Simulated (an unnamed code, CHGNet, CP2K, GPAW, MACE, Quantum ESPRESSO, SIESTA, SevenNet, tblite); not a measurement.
**H11C3IN2 (P2_1/c) (68 atoms) in other programs, against a plane-wave reference**

How near do other programs and methods come to a plane-wave reference for H11C3IN2 (P2_1/c) (68 atoms)? A plane-wave run serves as the reference.

Main program and level: unnamed code; Kohn-Sham DFT, PBE, PAW, plane waves.

## Step 1: Starting point

The cell holds 68 atoms: 44 H, 12 C, 4 I and 8 N. Its edges and angles: a = 5.015 Å, b = 10.147 Å, c = 14.500 Å, α = 90.0°, β = 103.6°, γ = 90.0°. It derives from H11C3IN2 (P2_1/c), repeated 1×1×1. H11C3IN2, space group P2_1/c, structure from the Crystallography Open Database, 1 x 1 x 1 conventional cells; positions as listed; bonds to H set to neutron lengths (C-H 1.089, N-H 1.015, O-H 0.983, B-H 1.19 Å) where the listed ones are shorter. Then every atom was moved at random, 0.03 Å r.m.s. a Cartesian component (hydrogen 0.6 of that).

Structure file:

```cif
data_structure
_symmetry_space_group_name_H-M 'P 1'
_symmetry_Int_Tables_number 1
_cell_length_a 5.0152
_cell_length_b 10.1470
_cell_length_c 14.5004
_cell_angle_alpha 90.000
_cell_angle_beta 103.598
_cell_angle_gamma 90.000
_cell_volume 717.23
loop_
_atom_site_label
_atom_site_type_symbol
_atom_site_fract_x
_atom_site_fract_y
_atom_site_fract_z
_atom_site_occupancy
H1 H 0.02333 0.93564 0.29321 1
H2 H 0.96882 0.43182 0.20868 1
H3 H 0.96547 0.06900 0.70464 1
H4 H 0.03431 0.56695 0.79378 1
H5 H 0.88328 0.00106 0.37494 1
H6 H 0.11141 0.49905 0.12382 1
H7 H 0.11216 0.99842 0.62488 1
H8 H 0.88073 0.50358 0.87904 1
H9 H 0.18952 0.91997 0.40688 1
H10 H 0.81332 0.42204 0.09306 1
H11 H 0.81664 0.07959 0.59337 1
H12 H 0.18836 0.58232 0.90937 1
H13 H 0.87260 0.36019 0.34856 1
H14 H 0.12813 0.85921 0.15083 1
H15 H 0.12013 0.64258 0.65082 1
H16 H 0.87725 0.14541 0.84890 1
H17 H 0.17401 0.43392 0.36956 1
H18 H 0.83128 0.93757 0.13090 1
H19 H 0.82928 0.56156 0.63071 1
H20 H 0.16472 0.06264 0.86713 1
H21 H 0.82315 0.54600 0.43372 1
H22 H 0.17554 0.04856 0.06582 1
H23 H 0.17266 0.45596 0.56603 1
H24 H 0.82734 0.95217 0.93379 1
H25 H 0.62881 0.56265 0.31641 1
H26 H 0.36756 0.06189 0.18317 1
H27 H 0.37510 0.44010 0.68253 1
H28 H 0.63294 0.94109 0.81657 1
H29 H 0.02127 0.68663 0.27603 1
H30 H 0.98157 0.18736 0.22615 1
H31 H 0.98468 0.31727 0.72758 1
H32 H 0.01423 0.81447 0.77477 1
H33 H 0.19529 0.67844 0.39476 1
H34 H 0.80161 0.17898 0.10387 1
H35 H 0.80704 0.32424 0.60614 1
H36 H 0.20162 0.81777 0.89438 1
H37 H 0.63385 0.80715 0.31610 1
H38 H 0.35719 0.30880 0.18267 1
H39 H 0.35359 0.19268 0.68452 1
H40 H 0.64571 0.69219 0.81662 1
H41 H 0.80524 0.79399 0.44013 1
H42 H 0.19054 0.29423 0.06084 1
H43 H 0.18911 0.20611 0.55967 1
H44 H 0.81285 0.70464 0.94018 1
C45 C 0.83602 0.55455 0.36095 1
C46 C 0.16696 0.05424 0.14115 1
C47 C 0.15931 0.44325 0.63592 1
C48 C 0.83821 0.94120 0.86171 1
C49 C 0.99745 0.67695 0.34847 1
C50 C 0.01301 0.17686 0.15097 1
C51 C 0.99337 0.31911 0.64847 1
C52 C 0.98395 0.82202 0.84619 1
C53 C 0.83986 0.80111 0.36433 1
C54 C 0.14835 0.30191 0.13368 1
C55 C 0.15866 0.19980 0.62901 1
C56 C 0.84087 0.70038 0.87046 1
I57 I 0.45477 0.82306 0.59313 1
I58 I 0.53674 0.32487 0.90633 1
I59 I 0.53418 0.17765 0.40715 1
I60 I 0.46279 0.68082 0.09264 1
N61 N 0.99458 0.92542 0.35997 1
N62 N 0.99912 0.42692 0.14239 1
N63 N 0.99694 0.06988 0.64109 1
N64 N 0.98875 0.57711 0.86072 1
N65 N 0.97079 0.43282 0.33325 1
N66 N 0.02122 0.93560 0.16439 1
N67 N 0.02237 0.55785 0.66781 1
N68 N 0.97488 0.06081 0.83344 1
```

## Step 2: Reference: unnamed code, plane waves

The PAW files are the set soft_2.

input.yaml

```yaml
crystal:
  lattice:
    - [5.0152, 0.0, 0.0]
    - [0.0, 10.147, 0.0]
    - [-3.40914, 0.0, 14.09395]
  atoms:
    - { symbol: H, position: [0.02333, 0.93564, 0.29321] }
    - { symbol: H, position: [0.96882, 0.43182, 0.20868] }
    - { symbol: H, position: [0.96547, 0.069, 0.70464] }
    - { symbol: H, position: [0.03431, 0.56695, 0.79378] }
    [... 58 atom lines left out ...]
    - { symbol: "N", position: [0.99694, 0.06988, 0.64109] }
    - { symbol: "N", position: [0.98875, 0.57711, 0.86072] }
    - { symbol: "N", position: [0.97079, 0.43282, 0.33325] }
    - { symbol: "N", position: [0.02122, 0.9356, 0.16439] }
    - { symbol: "N", position: [0.02237, 0.55785, 0.66781] }
    - { symbol: "N", position: [0.97488, 0.06081, 0.83344] }
kpoints:
  mp_grid: { grid: [1, 1, 1] }
hamiltonian:
  xc: pbe
scf:
  occupations: { method: fermi_dirac, width: 0.05 }
output:
  forces: true
  eigenvalues: true
  populations: true
  stress: true
```

Started as:

```bash
$ dft run input.yaml --threads 8 --pin off --max-ram 15872MiB --backend cpu --events-out ev --progress --plain --runs-dir out
```

Numbers of over 12 decimals in the logs are rounded to 6 here.

What it wrote:

```text
[...]
Pseudopotentials: kind: paw
Pseudopotential: H, paw, valence charge 1, recommended cutoff 420 eV (normal), H.paw
Pseudopotential: C, paw, valence charge 4, recommended cutoff 420 eV (normal), C.paw
Pseudopotential: I, paw, valence charge 17, recommended cutoff 420 eV (normal), I.paw
Pseudopotential: N, paw, valence charge 5, recommended cutoff 420 eV (normal), N.paw
[... 5 lines on functional and potentials left out ...]
Crystal: 68 atoms, lattice volume = 717.230 Å³
Basis set: ecut = 420 eV, 14021 PW (Γ), exchange–correlation on 72×144×200 points (8 copies of the dense FFT grid, shifted against one another)
Bands: 168, of which v1, the nominal top of the filled ones, is band 100 counted from 1 (99 counted from 0)
Symmetry: 1 space group operations
Space group: P1 (ITA 1), of the structure as read, at distance tolerance 9.0e-5 Å
k-points: 1
[... 9 lines on functional and potentials left out ...]
Initial density: superposition of atomic densities (neutral atoms: chi_scale 0, normalization atom), corrected by the library's trained network
Initial wavefunctions: pseudopotential atomic-orbital guess
[...]
SCF iter   1: F=—  HF=-36847.206230 eV  |F-HF|=—  |Δ(HF+E_count)|=         —  Δρ=4.74e-3  dr2=2.76e-1  ethr=1.77e-3  ⟨swp⟩=6.0  Hψ=780  notcnv=0  defer=48
preconditioner: auto → Resta (q_TF=auto, 2.205 Å⁻¹)  ε∞=2.3  [insulator: Δε(μ)=4.377 eV  Ē_g=14.815 eV  σ=0.050 eV  W_gap=1.00  n_scr=126 (ndim 8)  ℏωp=17.1 eV  f_vac=0.130  D(μ)=0.00/eV (n_scr^D=0)  ε∞_Penn≈2.3]
[...]
SCF iter   7: F=—  HF=-36847.178253 eV  |F-HF|=—  |Δ(HF+E_count)|=   5.17e-4  Δρ=1.10e-5  dr2=7.96e-7  ethr=1.96e-9  ⟨swp⟩=2.0  Hψ=268  notcnv=0  defer=60
SCF iter   8: F=-36847.178254 eV  HF=-36847.178254 eV  |F-HF|=6.63e-8  |Δ(HF+E_count)|=   2.53e-7  Δρ=2.96e-6  dr2=5.91e-8  ethr=5.00e-11  ⟨swp⟩=16.0  Hψ=1428  notcnv=0
SCF 1 converged in 8 iterations: F = -36847.178254 eV  dr2 = 5.91e-8
[...]
SCF converged after 8 iterations
Free energy (F): -36847.178254 eV
Harris-Foulkes:  -36847.178254 eV  (|F-HF|=6.63e-8)
Internal energy: -36847.178254 eV  (E = F + TS)
E sigma→0 (E₀):  -36847.178254 eV
Fermi energy:    3.265288 eV
--- Per-component energies (eV) ---
[...]
Σ components = -36847.178254   (vs F -36847.178254, Δ=0.00e0)
--- Forces (eV/Å), atoms counted from 1 ---
  atom   1  H      0.57002463     0.30146307    -1.80819020
  atom   2  H     -0.67383961     0.57630384     2.18754633
  atom   3  H     -1.09594654    -0.49096958     3.75010280
  atom   4  H     -0.40777099    -0.28816910    -0.90683627
[...]
atom  68  N     -3.12392046    -0.24315796    -1.75156583
  max |Σ_I F_I| component: 9.65e-5 eV/Å
--- Stress (GPa, compression-positive) ---
        5.738414      -0.165093       0.331184
       -0.165093       1.544893      -0.014566
        0.331184      -0.014566       4.031251
  P = ⅓ Tr σ = 3.7715 GPa (37.715 kbar)
--- Band table (eV) ---
  k-point 0: bands = ["-41.5467", "-41.5456", "-41.5366", "-41.5359", [... 152 levels ...], "11.3062", "11.5087", "11.5678", "11.6880", "11.7241", "11.7571", "11.7892", "11.8813", "11.9251", "11.9655", "12.0290", "12.1919"]
--- Löwdin populations: 68 sites ---
  site symbol       q [e]
     0      H      0.6777
     1      H      0.6757
     2      H      0.6672
[...]
67      N      5.5768
  spilling = 0.009207 (of n_electrons = 200.000000)
```

It took 2.3 s on 8 threads of Arm Neoverse V2, shared host; peak memory 0.79 GiB.

In the SCF lines HF is the Harris–Foulkes energy and dr2 the Hartree energy of the density residual, in eV; the loop may stop once dr2 is under the threshold and the program's other checks hold. Hψ counts applications of the Hamiltonian.

Numbers from this run:

```
free energy                                      : -36847.1783 eV
free energy per atom                             : -541.8703 eV/atom
SCF cycles                                       : 8
pressure                                         : 3.772 GPa
r.m.s. force component                           : 1.384 eV/Å
longest force                                    : 6.69 eV/Å
Fermi energy                                     : 3.265 eV
gap (highest filled to lowest empty level) : 4.365 eV
spilling of the projection                       : 0.009207
```

Neighbours are counted within 1.34 Å (H-C), 1.27 Å (H-N), 1.85 Å (C-C), 1.79 Å (C-N).

Length of the force by element and coordination:

```tsv
element	coordination	atoms	mean length of the force (eV/Å)	spread	least	most
C	all	12	2.90	1.23	1.49	6.69
H	all	44	1.47	1.07	0.304	4.76
I	all	4	0.173	0.032	0.138	0.218
N	all	8	3.81	1.07	2.30	5.34
N	3	4	3.89	1.10	2.30	5.29
N	4	4	3.73	1.04	2.43	5.34
```

Löwdin charges by element and coordination (they lack the spilled electrons, 0.027 e an atom on average):

```tsv
element	coordination	atoms	mean charge (e)	spread	least	most
C	all	12	-0.199	0.0534	-0.290	-0.155
H	all	44	0.241	0.0675	0.145	0.334
I	all	4	-0.660	0.0045	-0.667	-0.656
N	all	8	-0.466	0.103	-0.577	-0.352
N	3	4	-0.568	0.0104	-0.577	-0.551
N	4	4	-0.363	0.0128	-0.385	-0.352
```

The levels nearest the highest filled one (over half full), pooled over k-points and spins:

```tsv
level less the highest filled one (eV)	occupation
-0.221	2
-0.176	2
-0.0906	2
-0.0492	2
-0.0459	2
0	2
4.37	0
4.69	0
4.97	0
5.05	0
5.10	0
5.19	0
```

## Step 3: Local order

Density 1.87 g/cm³, 10.55 Å³ an atom.

Pair distribution functions g(r), in bins of 0.2 Å:

```tsv
r (Å)	total	H-H	H-C	H-N	H-I	C-C	C-N
0.90	1.31	0.00	0.57	7.75	0.00	0.00	0.00
1.10	3.60	0.00	10.25	8.30	0.00	0.00	0.00
1.30	0.00	0.00	0.00	0.00	0.00	0.00	0.00
1.50	0.88	0.00	0.00	0.00	0.00	13.95	10.67
1.70	1.10	2.62	0.00	0.00	0.00	0.00	0.00
1.90	0.28	0.18	0.28	0.95	0.00	0.00	0.00
2.10	1.78	0.00	5.88	2.90	0.00	0.00	0.00
2.30	0.63	1.39	0.22	0.00	0.00	0.00	0.00
2.50	1.30	2.30	0.24	0.00	0.49	2.57	3.86
2.70	0.94	0.33	1.97	1.64	1.32	0.00	0.00
2.90	0.74	1.34	0.14	0.20	0.77	0.00	0.00
3.10	0.79	1.34	0.16	0.35	1.79	0.00	0.00
3.30	1.11	1.37	0.65	1.57	1.93	0.00	0.00
3.50	0.68	0.60	0.76	0.72	1.08	0.00	0.95
3.70	1.04	1.09	0.64	0.66	1.44	0.00	2.12
3.90	0.62	0.45	0.57	0.70	0.75	0.00	1.78
4.10	1.01	0.26	1.57	1.45	2.30	0.47	0.18
4.30	0.95	0.66	1.30	0.83	1.31	1.05	0.96
4.50	0.88	0.84	0.99	0.84	1.12	0.60	0.91
4.70	1.00	1.50	0.49	0.80	0.29	1.07	2.00
4.90	0.98	0.99	0.79	0.87	0.81	1.00	0.75
5.10	1.48	1.44	1.08	1.38	1.96	2.95	0.57
5.30	0.91	0.99	0.75	1.04	1.39	0.71	0.22
5.50	0.90	0.80	1.18	1.12	0.27	0.90	1.25
5.70	1.10	1.07	0.92	0.98	1.00	0.62	1.84
5.90	1.15	1.35	1.12	0.82	0.93	1.92	1.19
6.10	0.91	0.78	0.89	1.37	1.39	0.55	0.72
6.30	0.86	0.97	0.91	0.98	0.70	0.40	0.30
```

Bonds by pair of elements; cutoffs follow the first minimum of g(r), held within bounds set by covalent radii, and pairs that aren't listed don't count as bonded:

```tsv
pair A-B	cutoff (Å)	bonds	mean length (Å)	spread (Å)	shortest (Å)	B about A	A about B
H-C	1.34	24	1.09	0.041	0.991	0.545	2
H-N	1.27	20	1.01	0.035	0.941	0.455	2.5
C-C	1.85	8	1.51	0.027	1.46	1.33	1.33
C-N	1.79	8	1.50	0.031	1.48	0.667	1
```

How many atoms have how many bonded neighbours:

```tsv
element	mean	0	1	3	4
C	4	0	0	0	12
H	1	0	44	0	0
I	0	4	0	0	0
N	3.5	0	0	4	4
```

## Step 4: What was run beside it

The programs:
- CHGNet: machine-learned potential, published weights.
- CP2K 2026.2: Gaussian basis with GTH pseudopotentials and a plane-wave density; labels give functional, basis (MOLOPT sets; SR short-range, UZH the newer set with its own potentials), grid cutoff/relative cutoff and solver (OT: orbital transformation; TRS4, TC2, SIGN: linear-scaling purification with its sparsity filter), or its built-in tight binding.
- GPAW 26.7.0: PAW with atomic orbitals (LCAO), plane waves or a real-space grid of spacing h.
- MACE: machine-learned potential, published weights.
- Quantum ESPRESSO 7.5: plane waves; labels (QE) give functional, pseudopotential set and cutoffs of waves/density.
- SIESTA 5.4.2: numerical atomic orbitals, whose automatically made sets are far from complete, with PseudoDojo norm-conserving potentials that we converted to its format (checked against plane waves on the same files for H, C, O, Si, Ge and Ca alone); labels give functional, basis size, energy shift and mesh cutoff.
- SevenNet: machine-learned potential, published weights.

All use the same cell and atoms; the electronic-structure runs use the same k-mesh, and an electronic temperature of 580 K (0.05 eV) where levels are smeared.

Differences are against the plane-wave reference, forces as r.m.s. over components; share is that over the reference's r.m.s. force, slope the least-squares factor from reference forces to these. Total energies of different programs have different zeros and aren't compared.

```tsv
run	Δ force, r.m.s. (meV/Å)	share (%)	slope	Δ pressure (GPa)	Δ gap (eV)	cores	CPU time	memory (GiB)
reference	-	-	-	-	-	8	15 s	0.79
CHGNet r2SCAN potential	265	19.2	0.873	-1.64	-	1	-	-
CP2K PBE, DZVP-UZH, 300/50 Ry, diagonalisation (coarse)	91.7	6.63	1.039	0.275	0.220	2	-	-
CP2K PBE, DZVP-UZH, 600/50 Ry, diagonalisation	88.6	6.40	1.040	0.273	0.220	4	-	-
CP2K PBE, SZV-MOLOPT-SR, 600/50 Ry, TRS4 filter 1e-03, SCF 1e-04 (coarse)	912	65.9	1.338	4.14	-	1	-	-
CP2K PBE, SZV-MOLOPT-SR, 600/50 Ry, TRS4 filter 1e-05, SCF 1e-06 (coarse)	929	67.2	1.374	3.78	-	1	-	-
CP2K PBE, SZV-MOLOPT-SR, 600/50 Ry, TRS4 filter 1e-07, SCF 1e-07 (coarse)	930	67.2	1.374	3.78	-	1	-	-
CP2K PBE, SZV-MOLOPT-SR, 600/50 Ry, diagonalisation (coarse)	930	67.2	1.374	3.78	1.17	1	-	-
CP2K PBE, TZVP-UZH, 600/50 Ry, diagonalisation	50.4	3.64	1.019	0.481	0.172	4	-	-
GPAW PBE, LCAO dzp, h 0.18 Å	343	24.8	1.150	-	0.275	1	-	-
GPAW PBE, LCAO dzp, h 0.18 Å, other mixer settings	343	24.8	1.150	-	0.275	2	-	-
GPAW PBE, LCAO sz(dzp), h 0.18 Å (coarse)	2133	154	1.814	-	-0.370	1	-	-
GPAW PBE, LCAO szp(dzp), h 0.18 Å (coarse)	1501	109	1.515	-	-0.396	1	-	-
MACE MP-0b2 small potential	144	10.4	0.970	-0.379	-	1	-	-
QE PBE+D3(BJ), sssp-1.3.0-efficiency, 60/480 Ry	13.1	0.948	0.998	-1.15	-0.0021	2	-	-
QE PBE, sssp-1.3.0-efficiency, 60/480 Ry	11.8	0.855	0.998	-0.0838	-0.0021	2	-	-
SIESTA PBE, DZ, shift 0.01 Ry, mesh 500 Ry (coarse)	375	27.1	1.172	1.76	0.566	1	-	-
SIESTA PBE, DZP, shift 0.01 Ry, mesh 500 Ry	369	26.7	1.159	1.83	0.233	2	-	-
SIESTA PBE, SZ, shift 0.01 Ry, mesh 500 Ry (coarse)	2247	162	1.861	14.3	-0.345	1	-	-
SIESTA PBE, SZP, shift 0.01 Ry, mesh 500 Ry (coarse)	1202	86.9	1.459	5.47	0.283	1	-	-
SIESTA PBEsol, DZP, shift 0.01 Ry, mesh 500 Ry	497	35.9	1.204	1.24	0.194	2	-	-
SevenNet l3i5 potential	127	9.17	0.964	-0.595	-	1	-	-
```

Rows marked coarse were listed beforehand as settings not expected to be converged; some can still land near the reference.

CPU time is summed over cores on a shared host, where runs went side by side, so it is rough.

Left out of the table, since they converged to an unphysical state: tblite GFN1-xTB (forces off by up to 839 eV/Å).

Left out of this page: tblite IPEA1-xTB (killed or ended with an error); QE PBE, sssp-1.3.0-efficiency, 60/480 Ry (killed or ended with an error).

Runs without a result: CP2K GFN1-xTB, diagonalisation (not converged, the SCF not settling).

Mean charges by element (e), by run and scheme:

```tsv
run	scheme	H	C	I	N
reference	Löwdin	+0.24	-0.20	-0.66	-0.47
CP2K PBE, DZVP-UZH, 600/50 Ry, diagonalisation	Mulliken	+0.13	-0.15	-0.50	-0.25
CP2K PBE, TZVP-UZH, 600/50 Ry, diagonalisation	Mulliken	+0.14	-0.03	-0.71	-0.36
SIESTA PBE, DZP, shift 0.01 Ry, mesh 500 Ry	Hirshfeld	+0.04	0.00	-0.31	-0.05
SIESTA PBEsol, DZP, shift 0.01 Ry, mesh 500 Ry	Hirshfeld	+0.04	-0.01	-0.30	-0.06
```

The reference's Löwdin charges lack the electrons that the projection spills, 0.027 e an atom on average.

[end of part 1 of 2]

[Also dropped from logs without a mark: logging warnings of Python, and SIESTA's first energy breakdown and zero terms.]

[Logs are printed without paths, hosts, clocks, repeated set-up lines and the standing remarks that a program may print on its own settings, such as how far it seeks lower states.]

[Hosts, paths, dates, database ids (printed as entryN), source tags and the programs' standing remarks are cut or masked in the printed files.]
